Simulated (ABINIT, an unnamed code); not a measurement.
# NbC (Niobocarbide): phonons by linear response

Aim: the phonon dispersion of NbC (Niobocarbide), checked by a second program.

Method: DFT LDA, scalar-relativistic, plane waves, PseudoDojo norm-conserving pseudopotentials, in ABINIT 10.8.3.

**1. Set-up**

Symmetry: Fm-3m, No. 225, cubic system. The conventional cell has a = 4.469 Å, b = 4.469 Å, c = 4.469 Å, α = 90.00°, β = 90.00°, γ = 90.00°. Nearest to Nb lie 6 C at 2.23 Å. C has 6 Nb at 2.23 Å nearest. Farther neighbours are not listed.

**2. A probe with smearing**

A first run with smearing and empty bands tells whether the crystal has a gap, which decides between fixed occupations and smearing later on.

The input, probe.abi:

```
# ground state
tolvrs 1.0d-08
prtden 1
prtwf 1

# basis, mesh and filling
ecut 37.0
ngkpt 8 8 8
nshiftk 1
shiftk 0.0 0.0 0.0
istwfk *1
occopt 7
tsmear 0.005
nband 15
nstep 100
diemac 9.0
prtebands 0
prtgsr 0

# cell and atoms
acell 5.971781949 5.971781949 5.971781949
rprim 
    0.0 0.7071067812 0.7071067812
    0.7071067812 0.0 0.7071067812
    0.7071067812 0.7071067812 0.0
ntypat 2
znucl 41 6
natom 2
typat 1 2
xred 
    0.0 0.0 0.0
    0.5 0.5 0.5
pp_dirpath "./pseudo"
pseudos "Nb.upf, C.upf"
```

On the command line:

```sh
> OMP_NUM_THREADS=1 mpirun -n 4 abinit probe.abi > probe.log
```

Numbers of over 12 decimals in the logs are rounded to 6 here.

probe.abo, the main output file:

```text
[banners, grids, parts of the stress and lines that vanish by symmetry left out]
- input  file    -> probe.abi
- output file    -> probe.abo
- root for input  files -> probei
[...]
Symmetries : space group Fm -3 m (#225); Bravais cF (face-center cubic)
[...]
mpw =        1639          nfft =       46656          nkpt =          29
[...]
== DATASET  1 ==================================================================
[...]
cutoff_energies: {ecut:  37.0, pawecutdg:  -1.0, }
[...]
ETOT  1  -68.077677162371    -6.808E+01 1.029E-01 1.841E+03
 ETOT  2  -67.643010604367     4.347E-01 2.099E-02 4.284E+03
 ETOT  3  -68.422530331529    -7.795E-01 1.235E-02 8.574E+00
 ETOT  4  -68.423528320740    -9.980E-04 6.237E-03 4.984E+00
 ETOT  5  -68.421874288597     1.654E-03 2.019E-03 1.178E+01
[...]
ETOT 10  -68.424228966324    -4.236E-10 2.031E-05 4.778E-08
 ETOT 11  -68.424228966332    -7.773E-12 1.868E-05 1.033E-11
 At SCF step   11       vres2   =  1.03E-11 < tolvrs=  1.00E-08 =>converged.
[...]
sigma(1 1)=  3.12878217E-04  sigma(3 2)=  0.00000000E+00
  sigma(2 2)=  3.12878217E-04  sigma(3 1)=  0.00000000E+00
  sigma(3 3)=  3.12878217E-04  sigma(2 1)=  0.00000000E+00
[...]
convergence: {deltae: -7.773E-12, res2:  1.033E-11, residm:  1.868E-05, diffor: null, }
etotal    :  -6.84242290E+01
[...]
sigma(1 1)=  3.12878217E-04  sigma(3 2)=  0.00000000E+00
  sigma(2 2)=  3.12878217E-04  sigma(3 1)=  0.00000000E+00
  sigma(3 3)=  3.12878217E-04  sigma(2 1)=  0.00000000E+00
[...]
- sigma(1 1)=  9.20519495E+00  sigma(3 2)=  0.00000000E+00
- sigma(2 2)=  9.20519495E+00  sigma(3 1)=  0.00000000E+00
- sigma(3 3)=  9.20519495E+00  sigma(2 1)=  0.00000000E+00
[...]
fcart     -0.0000000000E+00 -0.0000000000E+00 -0.0000000000E+00
           strten      3.1287821693E-04  3.1287821693E-04  3.1287821693E-04
================================================================================

[key lines of the parts left out:]
pressure_GPa:  -9.2052E+00
```

It took 16 s on 4 MPI ranks of Intel Xeon Platinum 8259CL at 2.50GHz (Skylake/Cascade Lake), shared host.

Numbers from this step:

```yaml
volume_per_atom: 11.16 Å³
pressure: -9.205 GPa
gap_on_the_k_mesh: 0 eV
```

No gap opens on this mesh, so smearing is kept; the printed pressure holds the stress of the finite basis too.

**3. Relaxation**

The harmonic expansion needs vanishing forces, and a free crystal bears no stress, so cell and atoms are brought to rest. Stress is more sensitive to the basis than forces are: the last 3 Ha under the cutoff are smoothed with ecutsm, and the cutoff is raised above that of the later runs.

The input, relax.abi:

```
# relaxation
ionmov 2
optcell 2
dilatmx 1.08
ntime 40
tolmxf 1.0d-05
tolvrs 1.0d-14
prtwf 0
prtden 0
chksymtnons 0

# basis, mesh and filling
ecut 46.0
ecutsm 3.0
ngkpt 10 10 10
nshiftk 1
shiftk 0.0 0.0 0.0
istwfk *1
occopt 7
tsmear 0.01
nband 15
nstep 100
diemac 1000000.0
prtebands 0
prtgsr 0

# cell and atoms
acell 5.971781949 5.971781949 5.971781949
rprim 
    0.0 0.7071067812 0.7071067812
    0.7071067812 0.0 0.7071067812
    0.7071067812 0.7071067812 0.0
ntypat 2
znucl 41 6
natom 2
typat 1 2
xred 
    0.0 0.0 0.0
    0.5 0.5 0.5
pp_dirpath "./pseudo"
pseudos "Nb.upf, C.upf"
```

On the command line:

```sh
> OMP_NUM_THREADS=1 mpirun -n 4 abinit relax.abi > relax.log
```

relax.abo, the main output file:

```text
[banners, grids, parts of the stress and lines that vanish by symmetry left out]
- input  file    -> relax.abi
- output file    -> relax.abo
- root for input  files -> relaxi
[...]
Symmetries : space group Fm -3 m (#225); Bravais cF (face-center cubic)
[...]
mpw =        2842          nfft =       64000          nkpt =          47
[...]
== DATASET  1 ==================================================================
[...]
cutoff_energies: {ecut:  46.0, pawecutdg:  -1.0, }
[...]
ETOT  1  -68.078748638727    -6.808E+01 1.240E-01 2.519E+03
 ETOT  2  -67.761235559939     3.175E-01 5.951E-02 4.950E+03
 ETOT  3  -68.423654816834    -6.624E-01 1.282E-02 1.250E+01
 ETOT  4  -68.424629027973    -9.742E-04 5.002E-03 7.182E+00
 ETOT  5  -68.422259713969     2.369E-03 8.026E-04 2.110E+01
[...]
At SCF step   12       vres2   =  1.74E-15 < tolvrs=  1.00E-14 =>converged.
[...]
sigma(1 1)=  2.87925511E-04  sigma(3 2)=  0.00000000E+00
  sigma(2 2)=  2.87925511E-04  sigma(3 1)=  0.00000000E+00
  sigma(3 3)=  2.87925511E-04  sigma(2 1)=  0.00000000E+00
[...]
convergence: {deltae:  3.411E-13, res2:  1.744E-15, residm:  8.085E-05, diffor: null, }
etotal    :  -6.84253589E+01
[...]
ETOT  1  -68.422363767362    -6.842E+01 7.144E-03 3.202E+01
[...]
At SCF step    9       vres2   =  2.07E-15 < tolvrs=  1.00E-14 =>converged.
[...]
sigma(1 1)=  1.03497515E-05  sigma(3 2)=  0.00000000E+00
  sigma(2 2)=  1.03497515E-05  sigma(3 1)=  0.00000000E+00
  sigma(3 3)=  1.03497515E-05  sigma(2 1)=  0.00000000E+00
[...]
convergence: {deltae: -3.837E-13, res2:  2.067E-15, residm:  1.598E-05, diffor: null, }
etotal    :  -6.84259482E+01
[...]
ETOT  1  -68.425944400456    -6.843E+01 7.556E-04 4.079E-02
[...]
At SCF step    8       vres2   =  1.31E-16 < tolvrs=  1.00E-14 =>converged.
[...]
sigma(1 1)= -3.61964796E-07  sigma(3 2)=  0.00000000E+00
  sigma(2 2)= -3.61964796E-07  sigma(3 1)=  0.00000000E+00
  sigma(3 3)= -3.61964796E-07  sigma(2 1)=  0.00000000E+00
[...]
convergence: {deltae:  0.000E+00, res2:  1.313E-16, residm:  3.778E-06, diffor: null, }
etotal    :  -6.84259489E+01
[...]
ETOT  1  -68.425948876803    -6.843E+01 2.991E-06 4.644E-05
[...]
ETOT  6  -68.425948881903    -4.064E-12 1.438E-06 6.861E-14
 ETOT  7  -68.425948881901     1.720E-12 4.154E-06 1.023E-16
 At SCF step    7       vres2   =  1.02E-16 < tolvrs=  1.00E-14 =>converged.
[...]
sigma(1 1)=  4.22043855E-10  sigma(3 2)=  0.00000000E+00
  sigma(2 2)=  4.22043858E-10  sigma(3 1)=  0.00000000E+00
  sigma(3 3)=  4.22043855E-10  sigma(2 1)=  0.00000000E+00
[...]
convergence: {deltae:  1.720E-12, res2:  1.023E-16, residm:  4.154E-06, diffor: null, }
etotal    :  -6.84259489E+01
[...]
At Broyd/MD step   4, gradients are converged :
[...]
sigma(1 1)=  4.22043855E-10  sigma(3 2)=  0.00000000E+00
  sigma(2 2)=  4.22043858E-10  sigma(3 1)=  0.00000000E+00
  sigma(3 3)=  4.22043855E-10  sigma(2 1)=  0.00000000E+00
[...]
- sigma(1 1)=  1.24169589E-05  sigma(3 2)=  0.00000000E+00
- sigma(2 2)=  1.24169590E-05  sigma(3 1)=  0.00000000E+00
- sigma(3 3)=  1.24169589E-05  sigma(2 1)=  0.00000000E+00
[...]
fcart     -0.0000000000E+00 -0.0000000000E+00 -0.0000000000E+00
           strten      4.2204385473E-10  4.2204385819E-10  4.2204385473E-10
================================================================================

[key lines of the parts left out:]
pressure_GPa:  -1.2417E-05
Total energy (etotal) [Ha]= -6.84259488819014E+01
```

The job ended after 1.7 min (4 MPI ranks; 6.8 min of CPU time).

The steps of the relaxation:

```
step  energy less that of the first step (eV)  largest force (eV/Å)  volume (Å³)
   1                                   0.0000                0.0000        22.32
   2                                  -0.0160                0.0000        21.74
   3                                  -0.0161                0.0000        21.72
   4                                  -0.0161                0.0000        21.72
```

```
conventional cell, symmetrised  before  after  change
                         a (Å)   4.469  4.429  -0.9 %
                         b (Å)   4.469  4.429  -0.9 %
                         c (Å)   4.469  4.429  -0.9 %
              volume (Å³/atom)   11.16  10.86  -2.7 %
```

The relaxed structure:

```
Nb C
1.0
     0.00000    2.21457    2.21457
     2.21457    0.00000    2.21457
     2.21457    2.21457    0.00000
Nb C
1 1
Direct
  0.00000 0.00000 0.00000
  0.50000 0.50000 0.50000
```

This step gave:

| Quantity | Value |
| --- | --- |
| volume per atom | 10.86 Å³ |
| pressure | -1.24e-5 GPa |

The volume changes by -2.7 % in this run and stands -2.7 % from the first cell.

**4. Ground state**

First-order wavefunctions inherit every error of the ground state, hence the very tight tolvrs. Smearing stays on, as the first look found no gap above 0.3 eV.

The input, gs.abi:

```
# ground state
tolvrs 1.0d-16
prtden 1
prtwf 1

# basis, mesh and filling
ecut 37.0
ngkpt 10 10 10
nshiftk 1
shiftk 0.0 0.0 0.0
istwfk *1
occopt 7
tsmear 0.01
nband 15
nstep 100
diemac 1000000.0
prtebands 0
prtgsr 0

# cell and atoms
acell 5.918390176 5.918390176 5.918390176
rprim 
    0.0 0.7071067812 0.7071067812
    0.7071067812 0.0 0.7071067812
    0.7071067812 0.7071067812 0.0
ntypat 2
znucl 41 6
natom 2
typat 1 2
xred 
    0.0 0.0 0.0
    0.5 0.5 0.5
pp_dirpath "./pseudo"
pseudos "Nb.upf, C.upf"
```

On the command line:

```sh
> OMP_NUM_THREADS=1 mpirun -n 4 abinit gs.abi > gs.log
```

gs.abo, the main output file:

```text
[banners, grids, parts of the stress and lines that vanish by symmetry left out]
- input  file    -> gs.abi
- output file    -> gs.abo
- root for input  files -> gsi
[...]
Symmetries : space group Fm -3 m (#225); Bravais cF (face-center cubic)
[...]
mpw =        1596          nfft =       46656          nkpt =          47
[...]
== DATASET  1 ==================================================================
[...]
cutoff_energies: {ecut:  37.0, pawecutdg:  -1.0, }
[...]
ETOT  1  -68.092686216005    -6.809E+01 1.475E-01 1.811E+03
 ETOT  2  -67.802039167006     2.906E-01 3.561E-02 3.435E+03
 ETOT  3  -68.424060837209    -6.220E-01 1.040E-02 8.543E+00
 ETOT  4  -68.425017526463    -9.567E-04 5.246E-03 4.449E+00
 ETOT  5  -68.422792603428     2.225E-03 9.616E-04 1.412E+01
[...]
ETOT 12  -68.425624195075     1.620E-12 1.343E-04 3.471E-16
 ETOT 13  -68.425624195077    -1.634E-12 6.533E-05 2.281E-17
 At SCF step   13       vres2   =  2.28E-17 < tolvrs=  1.00E-16 =>converged.
[...]
sigma(1 1)=  2.76381134E-05  sigma(3 2)=  0.00000000E+00
  sigma(2 2)=  2.76381134E-05  sigma(3 1)=  0.00000000E+00
  sigma(3 3)=  2.76381134E-05  sigma(2 1)=  0.00000000E+00
[...]
convergence: {deltae: -1.634E-12, res2:  2.281E-17, residm:  6.533E-05, diffor: null, }
etotal    :  -6.84256242E+01
[...]
sigma(1 1)=  2.76381134E-05  sigma(3 2)=  0.00000000E+00
  sigma(2 2)=  2.76381134E-05  sigma(3 1)=  0.00000000E+00
  sigma(3 3)=  2.76381134E-05  sigma(2 1)=  0.00000000E+00
[...]
- sigma(1 1)=  8.13141370E-01  sigma(3 2)=  0.00000000E+00
- sigma(2 2)=  8.13141370E-01  sigma(3 1)=  0.00000000E+00
- sigma(3 3)=  8.13141370E-01  sigma(2 1)=  0.00000000E+00
[...]
fcart     -0.0000000000E+00 -0.0000000000E+00 -0.0000000000E+00
           strten      2.7638113415E-05  2.7638113415E-05  2.7638113415E-05
================================================================================

[key lines of the parts left out:]
pressure_GPa:  -8.1314E-01
```

Wall time 36 s (4 MPI ranks).

Numbers from this step:

| Quantity | Value |
| --- | --- |
| pressure | -0.8131 GPa |

The cell stands at -0.81 GPa: the relaxation ran with a smoothed and higher cutoff, and the difference is a stress of the finite basis.

(Continued in part 2 of 4.)

[Host names and launcher messages were left out of these logs when they were recorded.]

[Logs are printed without paths, hosts, clocks, repeated set-up lines and the standing remarks that a program may print on its own settings, such as how far it seeks lower states.]

[Hosts, paths, dates, database ids (printed as entryN), source tags and the programs' standing remarks are cut or masked in the printed files.]
